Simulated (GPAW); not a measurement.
# N on a B site in LaBPd3: the N K absorption edge, part 2 of 2

Aim: near-edge spectra at the defect, next to it and farther off in N on a B site in LaBPd3.

GPAW 26.7.0; X-ray absorption from dipole matrix elements to empty bands, plane-wave PAW PBE.

So far. Step 7 (Spectrum with XCH, B atom 18): Main maxima below 24 eV (height): 0.2 eV (1.05), 2.6 eV (1.93), 3.9 eV (1.79), 6.2 eV (1.95) and 14.3 eV (1.06). A K edge sees empty p states on the absorber. Step 7 (Spectrum with XCH, B atom 18): The total-energy difference is 193.50 eV. One term is added: -5.59 eV, since the hole is spin-paired here and a spin-polarised one costs that much less in the free atom (computed apart). The photon energy is then 187.91 eV.

**8. Spectrum with XCH, B atom 20**

The absorber has 2 Pd at 2.08 Å and 4 Pd at 2.11 Å (octahedral; 4.2 Å from the defect atom).

File xas.py:

```python
import numpy as np
from ase import Atoms
from ase.parallel import parprint, paropen
from gpaw import GPAW, PW, FermiDirac, Mixer, MixerDif, setup_paths
from gpaw.test import gen
setup_paths.insert(0, '.')
gen('B', name='fch1s', xcname='PBE', corehole=(1, 0, 1), write_xml=True)
from gpaw.mpi import world
world.barrier()

atoms = Atoms('La4Pd12NB3',
    cell=[[4.229, 4.229, 4.229],
     [-4.229, 4.229, -4.229],
     [-4.229, 4.229, 4.229]],
    scaled_positions=[[0, 0, 0],
     [0.5, 0.5, 0],
     [0, 0.5, 0.5],
     [0.5, 0, 0.5],
     [0.5000005, 0.254418, 0.745582],
     [0, 0.75, 0.75],
     [0.4999995, 0.745582, 0.254418],
     [0, 0.25, 0.25],
     [0.2455825, 0.745582, 0],
     [0.7544175, 0.254418, 0],
     [0.25, 0.25, 0.5],
     [0.75, 0.75, 0.5],
     [0.2455825, 0, 0.254418],
     [0.75, 0.5, 0.25],
     [0.25, 0.5, 0.75],
     [0.7544175, 0, 0.745582],
     [0.5, 0, 0],
     [0, 0.5, 0],
     [0.5, 0.5, 0.5],
     [0, 0, 0.5]],
    pbc=True)
atoms.calc = calc = GPAW(legacy_gpaw=True, mode=PW(450, force_complex_dtype=True), xc='PBE', setups={19: 'fch1s'},
    kpts={'size': (3, 3, 3), 'gamma': True}, occupations=FermiDirac(0.1),
    charge=-1, mixer=Mixer(0.1, 5, 50), maxiter=150,
    convergence={'density': 0.0001, 'eigenstates': 1e-6}, txt='scf.txt')
energy = atoms.get_potential_energy() + calc.get_reference_energy()
ef = calc.get_fermi_level()
out = dict(energy=energy, fermi=ef, forces=atoms.get_forces().tolist())
parprint(f'all-electron energy {energy:.4f} eV, Fermi level {ef:.4f} eV')
ev = np.array([[calc.get_eigenvalues(k, s) for k in range(len(calc.get_ibz_k_points()))] for s in range(calc.get_number_of_spins())])
out['homo'], out['lumo'], out['counts'] = ev[ev < ef].max(), ev[ev > ef].min(), sorted(set((ev < ef).sum((0, 2)).tolist()))
out['filled'] = (ev[:, 0] < ef).sum(1).tolist()

from ase.units import Ha
from gpaw.xas import dipole_matrix_elements
nb = int(calc.get_number_of_electrons() / 2) + 222
top, nb = nb, nb + 8 + nb // 12
nscf = calc.fixed_density(kpts={'size': (4, 4, 4), 'gamma': True}, nbands=nb,
    convergence={'bands': top, 'eigenstates': 5e-3}, maxiter=60, txt='nscf.txt')
cell = atoms.cell.array
ops = [cell.T @ U.T @ np.linalg.inv(cell.T) for U in nscf.wfs.kd.symmetry.op_scc]
E = np.arange(-6, 28, 0.1)
fwhm = np.interp(E, [4, 25], [0.9, 3.5])
Y, X, zero, highest = 0, 0, 1e9, 1e9
for spin in range(nscf.get_number_of_spins()):
    wfs = nscf.wfs
    mine = wfs.bd.get_slice()  # this rank's bands
    A = dipole_matrix_elements(wfs.setups[19])
    eps = np.zeros((wfs.kd.nibzkpts, nb))
    d = np.zeros((3, A.shape[1], wfs.kd.nibzkpts, nb), complex)
    for kpt in wfs.kpt_u:
        if kpt.s == spin and 19 in kpt.P_ani:
            eps[kpt.k, mine] = kpt.eps_n * Ha
            d[:, :, kpt.k, mine] = (kpt.weight * wfs.nspins / 2) ** 0.5 * np.inner(A, kpt.P_ani[19])
    world.sum(eps)
    world.sum(d)
    T = np.einsum('amkn,bmkn->abkn', d, d.conj()).real
    T = sum(np.einsum('ai,ijkn,bj->abkn', R, T, R) for R in ops) / len(ops)
    empty = eps > ef
    zero, highest = min(zero, eps[empty].min()), min(highest, eps[:, top - 1].min())
    lines = [(eps, T, empty)] if spin == 0 else lines + [(eps, T, empty)]
for eps, T, empty in lines:
    f = np.einsum('aakn->akn', T).reshape(3, -1)
    x = eps.ravel() - zero
    w = np.interp(x, E, fwhm) / 2.35482
    g = np.exp(-0.5 * ((E[:, None] - x) / w) ** 2) / (w * (2 * np.pi) ** 0.5)
    Y = Y + (f * empty.ravel()) @ g.T
    X = X + (f * ~empty.ravel()) @ g.T
out.update(E=E.round(2).tolist(), xas=Y.tolist(), xes=X.tolist(), zero=zero, valid=highest - zero, nk=len(eps), nb=nb)
for i in range(0, len(E), 10):
    parprint(f'{E[i]:7.2f}', *(f'{v:10.3e}' for v in Y[:, i]))
import json
with paropen('out.json', 'w') as f:
    json.dump(out, f)
```

The run is started by

```console
OMP_NUM_THREADS=1 mpirun -n 4 gpaw python xas.py
```

Run time: 14 min. Hardware: 4 MPI ranks of Intel Xeon Platinum 8259CL at 2.50GHz (Skylake/Cascade Lake), shared host; peak memory 0.93 GiB.

The B K spectrum, B atom 20, excited-electron core hole (neutral cell) (energy from the lowest empty level; intensity scaled to a mean of 1 over the first 20 eV):

| E (eV) | isotropic | ε ∥ x | ε ∥ y |
| --- | --- | --- | --- |
| -2.0 | 0.00 | 0.00 | 0.00 |
| -1.5 | 0.00 | 0.00 | 0.00 |
| -1.0 | 0.01 | 0.01 | 0.02 |
| -0.5 | 0.26 | 0.11 | 0.33 |
| 0.0 | 0.93 | 0.41 | 1.20 |
| 0.5 | 0.91 | 0.48 | 1.13 |
| 1.0 | 0.59 | 0.43 | 0.67 |
| 1.5 | 0.65 | 0.42 | 0.77 |
| 2.0 | 1.38 | 0.63 | 1.76 |
| 2.5 | 1.91 | 0.86 | 2.44 |
| 3.0 | 1.79 | 1.13 | 2.12 |
| 3.5 | 1.67 | 2.09 | 1.46 |
| 4.0 | 1.79 | 3.31 | 1.03 |
| 4.5 | 1.53 | 3.11 | 0.73 |
| 5.0 | 1.39 | 2.78 | 0.69 |
| 5.5 | 1.57 | 1.89 | 1.41 |
| 6.0 | 1.90 | 1.18 | 2.27 |
| 6.5 | 1.87 | 1.02 | 2.29 |
| 7.0 | 1.47 | 0.95 | 1.74 |
| 7.5 | 1.09 | 0.83 | 1.22 |
| 8.0 | 0.79 | 0.73 | 0.82 |
| 8.5 | 0.55 | 0.63 | 0.52 |
| 9.0 | 0.41 | 0.49 | 0.37 |
| 9.5 | 0.38 | 0.43 | 0.35 |
| 10.0 | 0.43 | 0.46 | 0.42 |
| 10.5 | 0.52 | 0.52 | 0.52 |
| 11.0 | 0.61 | 0.53 | 0.64 |
| 11.5 | 0.69 | 0.54 | 0.76 |
| 12.0 | 0.75 | 0.60 | 0.83 |
| 12.5 | 0.82 | 0.73 | 0.86 |
| 13.0 | 0.90 | 0.92 | 0.89 |
| 13.5 | 0.99 | 1.09 | 0.94 |
| 14.0 | 1.06 | 1.18 | 1.00 |
| 14.5 | 1.06 | 1.15 | 1.01 |
| 15.0 | 1.04 | 1.09 | 1.02 |
| 15.5 | 1.04 | 1.06 | 1.02 |
| 16.0 | 1.03 | 1.05 | 1.02 |
| 16.5 | 0.99 | 1.03 | 0.98 |
| 17.0 | 0.91 | 0.95 | 0.89 |
| 17.5 | 0.79 | 0.83 | 0.76 |
| 18.0 | 0.65 | 0.69 | 0.64 |
| 18.5 | 0.53 | 0.55 | 0.52 |
| 19.0 | 0.43 | 0.44 | 0.43 |
| 19.5 | 0.36 | 0.37 | 0.36 |
| 20.0 | 0.32 | 0.32 | 0.32 |
| 20.5 | 0.31 | 0.31 | 0.31 |
| 21.0 | 0.32 | 0.31 | 0.33 |
| 21.5 | 0.35 | 0.34 | 0.36 |
| 22.0 | 0.40 | 0.38 | 0.41 |
| 22.5 | 0.46 | 0.43 | 0.47 |
| 23.0 | 0.52 | 0.49 | 0.53 |
| 23.5 | 0.56 | 0.54 | 0.57 |
| 24.0 | 0.59 | 0.57 | 0.60 |
| 24.5 | 0.60 | 0.59 | 0.61 |
| 25.0 | 0.59 | 0.58 | 0.59 |
| 25.5 | 0.57 | 0.56 | 0.57 |
| 26.0 | 0.54 | 0.53 | 0.54 |
| 26.5 | 0.51 | 0.50 | 0.51 |
| 27.0 | 0.48 | 0.47 | 0.49 |
| 27.5 | 0.47 | 0.46 | 0.48 |

Main maxima below 24 eV (height): 0.2 eV (1.05), 2.6 eV (1.93), 3.9 eV (1.79), 6.2 eV (1.95) and 14.3 eV (1.06). 

The total-energy difference is 193.50 eV. With the free-atom term of -5.59 eV for this edge, the photon energy is 187.91 eV.

**9. Site by site**

| atom | surroundings | onset shift (eV) | energy of the highest intensity below 16 eV |
| --- | --- | --- | --- |
| 18 | 2 Pd at 2.08 Å and 4 Pd at 2.11 Å (octahedral; 4.2 Å from the defect atom) | +0.00 | 6.2 |
| 20 | 2 Pd at 2.08 Å and 4 Pd at 2.11 Å (octahedral; 4.2 Å from the defect atom) | +0.00 | 6.2 |

On one energy scale, from the first site's zero:

| E (eV) | atom 18 | atom 20 |
| --- | --- | --- |
| -2.0 | 0.00 | 0.00 |
| -1.0 | 0.01 | 0.01 |
| 0.0 | 0.93 | 0.93 |
| 1.0 | 0.59 | 0.59 |
| 2.0 | 1.38 | 1.38 |
| 3.0 | 1.79 | 1.79 |
| 4.0 | 1.79 | 1.79 |
| 5.0 | 1.39 | 1.39 |
| 6.0 | 1.90 | 1.90 |
| 7.0 | 1.47 | 1.47 |
| 8.0 | 0.79 | 0.79 |
| 9.0 | 0.41 | 0.41 |
| 10.0 | 0.43 | 0.43 |
| 11.0 | 0.61 | 0.61 |
| 12.0 | 0.75 | 0.75 |
| 13.0 | 0.90 | 0.90 |
| 14.0 | 1.06 | 1.06 |
| 15.0 | 1.04 | 1.04 |
| 16.0 | 1.03 | 1.03 |
| 17.0 | 0.91 | 0.91 |
| 18.0 | 0.65 | 0.65 |
| 19.0 | 0.43 | 0.43 |
| 20.0 | 0.32 | 0.32 |
| 21.0 | 0.32 | 0.32 |
| 22.0 | 0.40 | 0.40 |
| 23.0 | 0.52 | 0.52 |
| 24.0 | 0.59 | 0.59 |
| 25.0 | 0.59 | 0.59 |
| 26.0 | 0.54 | 0.54 |
| 27.0 | 0.48 | 0.48 |

**10. Results**

| Item | Value |
| --- | --- |
| absorber and edge | N K, atom 17 of the ground-state input (counted from 1) |
| surroundings | 6 Pd at 2.15 Å (octahedral; the defect atom itself) |
| highest intensity below 16 eV | 1.5 eV above the zero, height 2.66 |
| photon energy of the zero, with the added terms | 397.6 eV (raw 405.5 eV; uncertain by a few eV) |

The N K edge of atom 17, with 6 Pd at 2.15 Å (octahedral; the defect atom itself), has its highest intensity of the first 16 eV at 1.5 eV above the zero, near 399 eV in photon energy (uncertain by a few eV), 2.7 times the mean level of the first 20 eV (Gaussian full width 0.9 eV up to 4 eV, rising linearly to 3.5 eV at 25 eV). The B K spectra of the 2 sites differ in shape by up to 0 % r.m.s. after the best shift, and their zeros spread over 0.00 eV. The sites prove equivalent by symmetry, so this is no comparison of near and far. In so small a cell the defects form an ordered array, and no site is far from one. The mesh is coarse (0.26 Å⁻¹ between points), so small maxima may be mesh ripples.

[Logs are printed without paths, hosts, clocks, repeated set-up lines and the standing remarks that a program may print on its own settings, such as how far it seeks lower states.]

[Hosts, paths, dates, database ids (printed as entryN), source tags and the programs' standing remarks are cut or masked in the printed files.]

[Lists of maxima count a maximum above −3 eV only where it reaches 4 % of the highest in the window and stands out from its surroundings by 2 % of it (1.5 % where it reaches 55 %); shoulders and weaker maxima are passed over, and of the rest the first, up to two pre-edge ones and the few strongest are named.]
